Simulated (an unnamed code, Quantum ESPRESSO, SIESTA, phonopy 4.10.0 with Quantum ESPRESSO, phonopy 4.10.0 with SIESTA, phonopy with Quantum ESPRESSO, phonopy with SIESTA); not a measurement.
# Zr (Zirconium): converging finite-displacement phonons

Which setting is enough for the force constants of Zr (Zirconium)?

Method: DFT PBE, scalar-relativistic, plane waves, JTH PAW pseudopotentials (first level), in Quantum ESPRESSO 7.5.

This is a report of a sequence of runs, with most program output left out.

## (1) The structure

Symmetry: P6_3/mmc, No. 194, hexagonal system. Conventional cell: a = 3.232 Å, b = 3.232 Å, c = 5.147 Å, α = 90.00°, β = 90.00°, γ = 120.00°. Nearest to Zr lie 12 Zr at 3.18 to 3.23 Å.

## (2) A first look

A cheap run with smearing and empty bands tells whether the crystal has a gap, which sets the smearing width and the k meshes later on.

This step: DFT PBE, scalar-relativistic, plane waves, PAW; PAW set soft_1 (unnamed code).

The input, input.yaml:

```yaml
crystal:
  lattice:
    - [3.232, 0.0, 0.0]
    - [-1.616, 2.79899411, 0.0]
    - [0.0, 0.0, 5.147]
  atoms:
    - { symbol: Zr, position: [0.33333333, 0.66666667, 0.25] }
    - { symbol: Zr, position: [0.66666667, 0.33333333, 0.75] }
kpoints:
  mp_grid: { grid: [6, 6, 4] }
hamiltonian:
  xc: pbe
  pseudopotentials: { kind: paw, paw: { folder: soft_1 } }
scf:
  occupations: { method: gaussian, width: 0.1 }
output:
  forces: true
  stress: true
  eigenvalues: true
```

Command:

```bash
$ dft run input.yaml --threads 4 --pin off --max-ram 9216MiB --backend cpu --events-out ev --progress --plain --runs-dir out
```

It took 1.7 s on 4 threads of Arm Neoverse V2, shared host; peak memory 0.26 GiB.

Worked out from the results:

```
pressure          : 0.2750 GPa
volume per atom   : 23.28 Å³
gap on the k-mesh : 0 eV
```

No gap opens on this mesh, so smearing is kept; the start stands at 0.28 GPa.

## (3) The level's own cell, Quantum ESPRESSO PBE

A level has its own equilibrium cell, which is sought here; levels that aren't relaxed below take the first one's cell. Plane waves with JTH PAW potentials: the basis doesn't move with the atoms and converges with the cutoff.

This step: DFT PBE, scalar-relativistic, plane waves, JTH PAW pseudopotentials (Quantum ESPRESSO 7.5).

The input, relax.py:

```python
import os
import numpy as np
from ase.io import read, write
from ase.calculators.espresso import Espresso, EspressoProfile
from ase.constraints import FixSymmetry
from ase.optimize import BFGS
from ase.filters import FrechetCellFilter

def calculator(label):
    return Espresso(profile=EspressoProfile(command='mpirun -n 4 pw.x -nk 4', pseudo_dir=os.path.abspath('pseudo')), directory=label,
                    pseudopotentials={'Zr': 'Zr.upf'}, kpts=(15, 15, 8),
                    input_data=dict(ecutwfc=54.0, ecutrho=270.0, occupations='smearing', smearing='fd', degauss=0.00735, conv_thr=1e-10,
                                    mixing_beta=0.7, electron_maxstep=200, tprnfor=True, tstress=True))

atoms = read('POSCAR')
atoms.set_constraint(FixSymmetry(atoms, symprec=1e-3))
atoms.calc = calculator('relax')
opt = BFGS(FrechetCellFilter(atoms), trajectory='relax.traj')
if not opt.run(fmax=0.002, steps=80):
    raise RuntimeError('relaxation not converged')
print('cell', atoms.cell.cellpar().round(4), 'volume per atom', round(atoms.get_volume() / len(atoms), 4))
```

The input, POSCAR:

```
Zr
 1.0000000000000000
     3.2320000000000002    0.0000000000000000    0.0000000000000000
    -1.6160000000000001    2.7989941100000002    0.0000000000000000
     0.0000000000000000    0.0000000000000000    5.1470000000000002
 Zr 
   2
Direct
  0.3333333300000000  0.6666666700000001  0.2500000000000000
  0.6666666700000001  0.3333333300000000  0.7500000000000000
```

Command:

```bash
$ python relax.py
```

Relaxation path:

| step | energy less that of the first step (eV) | volume (Å³) |
| --- | --- | --- |
| 1 | 0.0000 | 46.56 |
| 2 | -0.0003 | 46.63 |
| 3 | -0.0007 | 46.84 |
| 4 | -0.0007 | 46.84 |
| 5 | -0.0008 | 46.81 |
| 6 | -0.0008 | 46.79 |

| conventional cell, symmetrised | before | after | change |
| --- | --- | --- | --- |
| a (Å) | 3.232 | 3.230 | -0.1 % |
| b (Å) | 3.232 | 3.230 | -0.1 % |
| c (Å) | 5.147 | 5.178 | +0.6 % |
| volume (Å³/atom) | 23.28 | 23.40 | +0.5 % |

The relaxed structure:

```
Zr
1.0
     3.23013    0.00000    0.00000
    -1.61507    2.79738    0.00000
     0.00000    0.00000    5.17845
Zr
2
Cartesian
  0.0000 1.8649 1.2946
  1.6151 0.9325 3.8838
```

Numbers from this step:

```yaml
volume_per_atom: 23.40 Å³
```

The cutoff is raised for this step, since the stress converges more slowly than the forces and a low one would shrink the cell.

## (4) Forces on displaced atoms, Quantum ESPRESSO PBE (own cell)

At the zone centre all cells move alike, so single atoms of the unit cell are moved, by 0.02 Å along the few directions that symmetry leaves unlike. A plane-wave run of another program serves as the yardstick of the series.

The input, forces.py:

```python
import os
import numpy as np
from ase.io import read, write
from ase.calculators.espresso import Espresso, EspressoProfile
from glob import glob

def calculator(label):
    return Espresso(profile=EspressoProfile(command='mpirun -n 4 pw.x -nk 4', pseudo_dir=os.path.abspath('pseudo')), directory=label,
                    pseudopotentials={'Zr': 'Zr.upf'}, kpts=(15, 15, 8),
                    input_data=dict(ecutwfc=40.0, ecutrho=200.0, occupations='smearing', smearing='fd', degauss=0.00735, conv_thr=1e-10,
                                    mixing_beta=0.7, electron_maxstep=200, tprnfor=True, tstress=False))

forces = []
for name in sorted(glob('POSCAR-*')):
    atoms = read(name, format='vasp')
    atoms.calc = calculator(name.replace('POSCAR', 'disp'))
    forces.append(atoms.get_forces())
    print(name, 'energy', round(atoms.get_potential_energy(), 6), 'eV  largest force', round(float(abs(forces[-1]).max()), 5), 'eV/A', flush=True)
np.save('forces.npy', np.array(forces))
```

The input, POSCAR:

```
Zr
 1.0000000000000000
     3.2301327639748676    0.0000000000000000    0.0000000000000000
    -1.6150663819874338    2.7973770311986796    0.0000000000000000
     0.0000000000000000    0.0000000000000000    5.1784470000000002
 Zr 
   2
Direct
  0.3333333333333333  0.6666666666666666  0.2500000000000000
  0.6666666666666666  0.3333333333333333  0.7500000000000000
```

The input, displace.py:

```python
import phonopy
from phonopy.interface.calculator import read_crystal_structure, write_supercells_with_displacements

cell, info = read_crystal_structure('POSCAR', interface_mode='vasp')
ph = phonopy.Phonopy(cell, supercell_matrix=[1, 1, 1], primitive_matrix='P')
ph.generate_displacements(distance=0.02)
write_supercells_with_displacements('vasp', ph.supercell, ph.supercells_with_displacements)
ph.save('phonopy_disp.yaml')
print(len(ph.supercells_with_displacements), 'displaced supercells of', len(ph.supercell), 'atoms')
```

Command:

```bash
$ python displace.py
$ python forces.py
```

The largest force component is 0.067 eV/Å. The forces are taken at 40 Ry, well under the cutoff of the relaxation, so they carry a larger basis error.

## (5) From forces to phonons, Quantum ESPRESSO PBE (own cell)

Forces over shifts give the constants, symmetry fills in the rest, and the drift of the forces is removed so that the acoustic modes vanish at Γ.

The input, phonons.py:

```python
import numpy as np
import phonopy

ph = phonopy.load('phonopy_disp.yaml', produce_fc=False, is_nac=False)
f = np.load('forces.npy')
ph.forces = f - f.mean(axis=1, keepdims=True)
ph.produce_force_constants()
ph.symmetrize_force_constants()
ph.run_qpoints([[0, 0, 0]])
print('THz', np.round(ph.qpoints.frequencies[0], 3))
ph.set_irreps([0, 0, 0], degeneracy_tolerance=0.05)
ph.show_irreps()
```

Command:

```bash
$ python phonons.py
```

Numbers from this step:

| Quantity | Value |
| --- | --- |
| highest optical zone-centre mode (no LO-TO term) | 153.7 cm⁻¹ |
| lowest optical zone-centre mode | 70.43 cm⁻¹ |

No LO-TO term; unit eigenvectors of the mass-weighted matrix. Modes at Γ:

| mode | frequency (cm⁻¹) |
| --- | --- |
| 1 | 0.0 |
| 2 | 0.0 |
| 3 | 0.0 |
| 4 | 70.4 |
| 5 | 70.4 |
| 6 | 153.7 |

Displacements in mode 4 (70.4 cm⁻¹), the largest set to 1:
```
Zr1  0.00  1.00  0.00
Zr2  0.00 -1.00  0.00
```

Displacements in mode 6 (153.7 cm⁻¹), the largest set to 1:
```
Zr1  0.00  0.00  1.00
Zr2  0.00  0.00 -1.00
```

The lowest optical mode at Γ lies at 70 cm⁻¹.

## (6) Displaced cells, smearing 0.1 eV

Smearing blurs the Fermi surface: a wide one hides anomalies, a narrow one needs more k-points. Strictly confined atomic orbitals (DZ) keep the basis small; forces then carry an error of the basis and a ripple from the real-space grid.

This step: DFT PBE, numerical atomic orbitals (DZ), PseudoDojo norm-conserving pseudopotentials converted to PSML (SIESTA 5.4.2).

The input, forces.py:

```python
import os
import numpy as np
from ase.io import read, write
from ase.units import Rydberg
from ase.calculators.siesta import Siesta
from ase.calculators.siesta.parameters import Species
from glob import glob

def calculator(label):
    return Siesta(label='siesta', directory=label, command='mpirun -n 4 siesta < PREFIX.fdf > PREFIX.out', xc='PBE', basis_set='DZ',
                  energy_shift=0.002 * Rydberg, mesh_cutoff=800 * Rydberg, spin='non-polarized', pseudo_path=os.path.abspath('pseudo'), symlink_pseudos=True,
                  species=[Species(symbol=e, basis_set='DZ', pseudopotential=e + '.psml') for e in ['Zr']],
                  fdf_arguments={'kgrid.MonkhorstPack': ['15 0 0 0.0', '0 15 0 0.0', '0 0 8 0.0'], 'SCF.DM.Tolerance': 1e-6, 'MaxSCFIterations': 200, 'SCF.MustConverge': True,
                                 'ElectronicTemperature': '0.1 eV', 'SCF.Mixer.Weight': 0.2, 'SCF.Mixer.History': 8, 'Diag.ParallelOverK': True,
                                 'Grid.CellSampling': ['0.5 0.5 0.0', '0.5 0.0 0.5', '0.0 0.5 0.5']})

forces = []
for name in sorted(glob('POSCAR-*')):
    atoms = read(name, format='vasp')
    atoms.calc = calculator(name.replace('POSCAR', 'disp'))
    forces.append(atoms.get_forces())
    print(name, 'energy', round(atoms.get_potential_energy(), 6), 'eV  largest force', round(float(abs(forces[-1]).max()), 5), 'eV/A', flush=True)
np.save('forces.npy', np.array(forces))
```

POSCAR is that of step 4.

displace.py is that of step 4.

Command:

```bash
$ python displace.py
$ python forces.py
```

The largest force component is 0.090 eV/Å.

## (7) From forces to phonons, smearing 0.1 eV

phonons.py is that of step 5.

Command:

```bash
$ python phonons.py
```

The highest optical mode goes from 154 cm⁻¹ in the first run to 178 cm⁻¹ in the same cell.

## (8) The two compared: Quantum ESPRESSO PBE JTH PAW 40 (own cell) and SIESTA PBE DZ, width 0.1 eV

Modes are matched by rank at each shared wavevector, so modes of unlike symmetry can be paired where their order differs.

Worked out from the results:

```yaml
root_mean_square_difference: 13.89 cm⁻¹
largest_difference: 23.9 cm⁻¹
```

Mode numbers are those of the first run; the acoustic modes at Γ are left out. Frequencies side by side, by row:

| q (reciprocal lattice) | mode | Quantum ESPRESSO PBE JTH PAW 40 (own cell) (cm⁻¹) | SIESTA PBE DZ, width 0.1 eV (cm⁻¹) |
| --- | --- | --- | --- |
| 0 0 0 | 4 | 70.43 | 68.43 |
| 0 0 0 | 5 | 70.43 | 68.43 |
| 0 0 0 | 6 | 153.7 | 177.6 |

The largest difference on the solved modes is 23.9 cm⁻¹, 16 % of the first level's highest frequency, between 154 and 178 cm⁻¹ as paired by rank.

## (9) Forces on displaced atoms, smearing 0.02 eV

Edit forces.py of step 6 so:

```diff
@@ -13,3 +13,3 @@
                   fdf_arguments={'kgrid.MonkhorstPack': ['15 0 0 0.0', '0 15 0 0.0', '0 0 8 0.0'], 'SCF.DM.Tolerance': 1e-6, 'MaxSCFIterations': 200, 'SCF.MustConverge': True,
-                                 'ElectronicTemperature': '0.1 eV', 'SCF.Mixer.Weight': 0.2, 'SCF.Mixer.History': 8, 'Diag.ParallelOverK': True,
+                                 'ElectronicTemperature': '0.02 eV', 'SCF.Mixer.Weight': 0.2, 'SCF.Mixer.History': 8, 'Diag.ParallelOverK': True,
                                  'Grid.CellSampling': ['0.5 0.5 0.0', '0.5 0.0 0.5', '0.0 0.5 0.5']})
```

POSCAR is that of step 6.

displace.py is that of step 6.

Command:

```bash
$ python displace.py
$ python forces.py
```

The largest force component is 0.093 eV/Å.

## (10) From forces to phonons, smearing 0.02 eV

phonons.py is that of step 7.

Command:

```bash
$ python phonons.py
```

The highest optical mode goes from 154 cm⁻¹ in the first run to 181 cm⁻¹ in the same cell.

## (11) The two compared: Quantum ESPRESSO PBE JTH PAW 40 (own cell) and SIESTA PBE DZ, width 0.02 eV

Modes are paired by rank here, not by symmetry.

Worked out from the results:

- root-mean-square difference: 16.05 cm⁻¹
- largest difference: 26.98 cm⁻¹

Mode numbers are those of the first run; the acoustic modes at Γ are left out. Frequencies side by side, by row:

| q (reciprocal lattice) | mode | Quantum ESPRESSO PBE JTH PAW 40 (own cell) (cm⁻¹) | SIESTA PBE DZ, width 0.02 eV (cm⁻¹) |
| --- | --- | --- | --- |
| 0 0 0 | 4 | 70.43 | 75.18 |
| 0 0 0 | 5 | 70.43 | 75.18 |
| 0 0 0 | 6 | 153.7 | 180.6 |

The largest difference on the solved modes is 27.0 cm⁻¹, 18 % of the first level's highest frequency, between 154 and 181 cm⁻¹ as paired by rank.

## (12) Forces on displaced atoms, smearing 0.05 eV

Edit forces.py of step 9 so:

```diff
@@ -13,3 +13,3 @@
                   fdf_arguments={'kgrid.MonkhorstPack': ['15 0 0 0.0', '0 15 0 0.0', '0 0 8 0.0'], 'SCF.DM.Tolerance': 1e-6, 'MaxSCFIterations': 200, 'SCF.MustConverge': True,
-                                 'ElectronicTemperature': '0.02 eV', 'SCF.Mixer.Weight': 0.2, 'SCF.Mixer.History': 8, 'Diag.ParallelOverK': True,
+                                 'ElectronicTemperature': '0.05 eV', 'SCF.Mixer.Weight': 0.2, 'SCF.Mixer.History': 8, 'Diag.ParallelOverK': True,
                                  'Grid.CellSampling': ['0.5 0.5 0.0', '0.5 0.0 0.5', '0.0 0.5 0.5']})
```

POSCAR is that of step 9.

displace.py is that of step 9.

Command:

```bash
$ python displace.py
$ python forces.py
```

The largest force component is 0.090 eV/Å.

## (13) Force constants by phonopy, smearing 0.05 eV

phonons.py is that of step 10.

Command:

```bash
$ python phonons.py
```

The highest optical mode goes from 154 cm⁻¹ in the first run to 178 cm⁻¹ in the same cell.

## (14) Side by side: Quantum ESPRESSO PBE JTH PAW 40 (own cell) and SIESTA PBE DZ, width 0.05 eV

Worked out from the results:

```yaml
root_mean_square_difference: 13.95 cm⁻¹
largest_difference: 23.99 cm⁻¹
```

Mode numbers are those of the first run; the acoustic modes at Γ are left out. Frequencies side by side, by row:

| q (reciprocal lattice) | mode | Quantum ESPRESSO PBE JTH PAW 40 (own cell) (cm⁻¹) | SIESTA PBE DZ, width 0.05 eV (cm⁻¹) |
| --- | --- | --- | --- |
| 0 0 0 | 4 | 70.43 | 72.48 |
| 0 0 0 | 5 | 70.43 | 72.48 |
| 0 0 0 | 6 | 153.7 | 177.7 |

The largest difference on the solved modes is 24.0 cm⁻¹, 16 % of the first level's highest frequency, between 154 and 178 cm⁻¹ as paired by rank.

## (15) Forces on displaced atoms, smearing 0.2 eV

Edit forces.py of step 12 so:

```diff
@@ -13,3 +13,3 @@
                   fdf_arguments={'kgrid.MonkhorstPack': ['15 0 0 0.0', '0 15 0 0.0', '0 0 8 0.0'], 'SCF.DM.Tolerance': 1e-6, 'MaxSCFIterations': 200, 'SCF.MustConverge': True,
-                                 'ElectronicTemperature': '0.05 eV', 'SCF.Mixer.Weight': 0.2, 'SCF.Mixer.History': 8, 'Diag.ParallelOverK': True,
+                                 'ElectronicTemperature': '0.2 eV', 'SCF.Mixer.Weight': 0.2, 'SCF.Mixer.History': 8, 'Diag.ParallelOverK': True,
                                  'Grid.CellSampling': ['0.5 0.5 0.0', '0.5 0.0 0.5', '0.0 0.5 0.5']})
```

POSCAR is that of step 12.

displace.py is that of step 12.

Command:

```bash
$ python displace.py
$ python forces.py
```

The largest force component is 0.094 eV/Å.

## (16) From forces to phonons, smearing 0.2 eV

phonons.py is that of step 13.

Command:

```bash
$ python phonons.py
```

The highest optical mode goes from 154 cm⁻¹ in the first run to 182 cm⁻¹ in the same cell.

## (17) Side by side: Quantum ESPRESSO PBE JTH PAW 40 (own cell) and SIESTA PBE DZ, width 0.2 eV

Numbers from this step:

- root-mean-square difference: 19.8 cm⁻¹
- largest difference: 28.31 cm⁻¹

Mode numbers are those of the first run; the acoustic modes at Γ are left out. Frequencies side by side, by row:

| q (reciprocal lattice) | mode | Quantum ESPRESSO PBE JTH PAW 40 (own cell) (cm⁻¹) | SIESTA PBE DZ, width 0.2 eV (cm⁻¹) |
| --- | --- | --- | --- |
| 0 0 0 | 4 | 70.43 | 56.74 |
| 0 0 0 | 5 | 70.43 | 56.74 |
| 0 0 0 | 6 | 153.7 | 182 |

The largest difference on the solved modes is 28.3 cm⁻¹, 18 % of the first level's highest frequency, between 154 and 182 cm⁻¹ as paired by rank.

## (18) Displaced cells, smearing 0.4 eV

Edit forces.py of step 15 so:

```diff
@@ -13,3 +13,3 @@
                   fdf_arguments={'kgrid.MonkhorstPack': ['15 0 0 0.0', '0 15 0 0.0', '0 0 8 0.0'], 'SCF.DM.Tolerance': 1e-6, 'MaxSCFIterations': 200, 'SCF.MustConverge': True,
-                                 'ElectronicTemperature': '0.2 eV', 'SCF.Mixer.Weight': 0.2, 'SCF.Mixer.History': 8, 'Diag.ParallelOverK': True,
+                                 'ElectronicTemperature': '0.4 eV', 'SCF.Mixer.Weight': 0.2, 'SCF.Mixer.History': 8, 'Diag.ParallelOverK': True,
                                  'Grid.CellSampling': ['0.5 0.5 0.0', '0.5 0.0 0.5', '0.0 0.5 0.5']})
```

POSCAR is that of step 15.

displace.py is that of step 15.

Command:

```bash
$ python displace.py
$ python forces.py
```

The largest force component is 0.11 eV/Å.

## (19) Force constants by phonopy, smearing 0.4 eV

phonons.py is that of step 16.

Command:

```bash
$ python phonons.py
```

The highest optical mode goes from 154 cm⁻¹ in the first run to 193 cm⁻¹ in the same cell.

## (20) Side by side: Quantum ESPRESSO PBE JTH PAW 40 (own cell) and SIESTA PBE DZ, width 0.4 eV

Numbers from this step:

* root-mean-square difference: 32.12 cm⁻¹
* largest difference: 39.79 cm⁻¹

Mode numbers are those of the first run; the acoustic modes at Γ are left out. Frequencies side by side, by row:

| q (reciprocal lattice) | mode | Quantum ESPRESSO PBE JTH PAW 40 (own cell) (cm⁻¹) | SIESTA PBE DZ, width 0.4 eV (cm⁻¹) |
| --- | --- | --- | --- |
| 0 0 0 | 4 | 70.43 | 42.93 |
| 0 0 0 | 5 | 70.43 | 42.93 |
| 0 0 0 | 6 | 153.7 | 193.4 |

The largest difference on the solved modes is 39.8 cm⁻¹, 26 % of the first level's highest frequency, between 154 and 193 cm⁻¹ as paired by rank.

## (21) All levels side by side

Results are set side by side.

Optical modes at the zone centre, no LO-TO term. Levels:

| level | volume (Å³/atom) | highest (cm⁻¹) | median (cm⁻¹) | lowest optical (cm⁻¹) | imaginary modes |
| --- | --- | --- | --- | --- | --- |
| Quantum ESPRESSO PBE JTH PAW 40 (own cell) | 23.4 | 153.7 | 70.4 | 70.4 | 0 |
| SIESTA PBE DZ, width 0.1 eV | 23.4 | 177.6 | 68.4 | 68.4 | 0 |
| SIESTA PBE DZ, width 0.02 eV | 23.4 | 180.6 | 75.2 | 75.2 | 0 |
| SIESTA PBE DZ, width 0.05 eV | 23.4 | 177.7 | 72.5 | 72.5 | 0 |
| SIESTA PBE DZ, width 0.2 eV | 23.4 | 182 | 56.7 | 56.7 | 0 |
| SIESTA PBE DZ, width 0.4 eV | 23.4 | 193.4 | 42.9 | 42.9 | 0 |

The highest mode spans 153.7 to 193.4 cm⁻¹ over the rows.

## (22) Outcome

| Item | Value |
| --- | --- |
| space group after relaxation | P6_3/mmc |
| highest and lowest optical mode, Quantum ESPRESSO PBE JTH PAW 40 (own cell) | 154 and 70 cm⁻¹ |
| highest and lowest optical mode, SIESTA PBE DZ, width 0.1 eV | 178 and 68 cm⁻¹ |
| highest and lowest optical mode, SIESTA PBE DZ, width 0.02 eV | 181 and 75 cm⁻¹ |
| highest and lowest optical mode, SIESTA PBE DZ, width 0.05 eV | 178 and 72 cm⁻¹ |
| highest and lowest optical mode, SIESTA PBE DZ, width 0.2 eV | 182 and 57 cm⁻¹ |
| highest and lowest optical mode, SIESTA PBE DZ, width 0.4 eV | 193 and 43 cm⁻¹ |
| highest optical zone-centre mode (no LO-TO term) (first level) | 153.7 cm⁻¹ |

No other member holds the modes within 2 cm⁻¹ of width 0.1 eV; the nearest moves one by 4.0 cm⁻¹, so the series doesn't show convergence. Against the plane-wave reference width 0.1 eV misses by 9.0 % of its highest frequency (root mean square), an offset that the series doesn't resolve (program, basis, potentials). With Quantum ESPRESSO PBE the optical modes of Zr (Zirconium) at the zone centre run from 70 to 154 cm⁻¹, so it is stable at Γ. No row of the table has an imaginary mode at the zone centre; other wavevectors were not solved. All members share one cell. These are harmonic frequencies at zero temperature: anharmonic shifts and linewidths and thermal expansion are left out. In a metal the frequencies hang on the k mesh and the smearing, most of all near Kohn anomalies.

[Host names and launcher messages were left out of these logs when they were recorded.]

[Logs are printed without paths, hosts, clocks, repeated set-up lines and the standing remarks that a program may print on its own settings, such as how far it seeks lower states.]

[Hosts, paths, dates, database ids (printed as entryN), source tags and the programs' standing remarks are cut or masked in the printed files.]
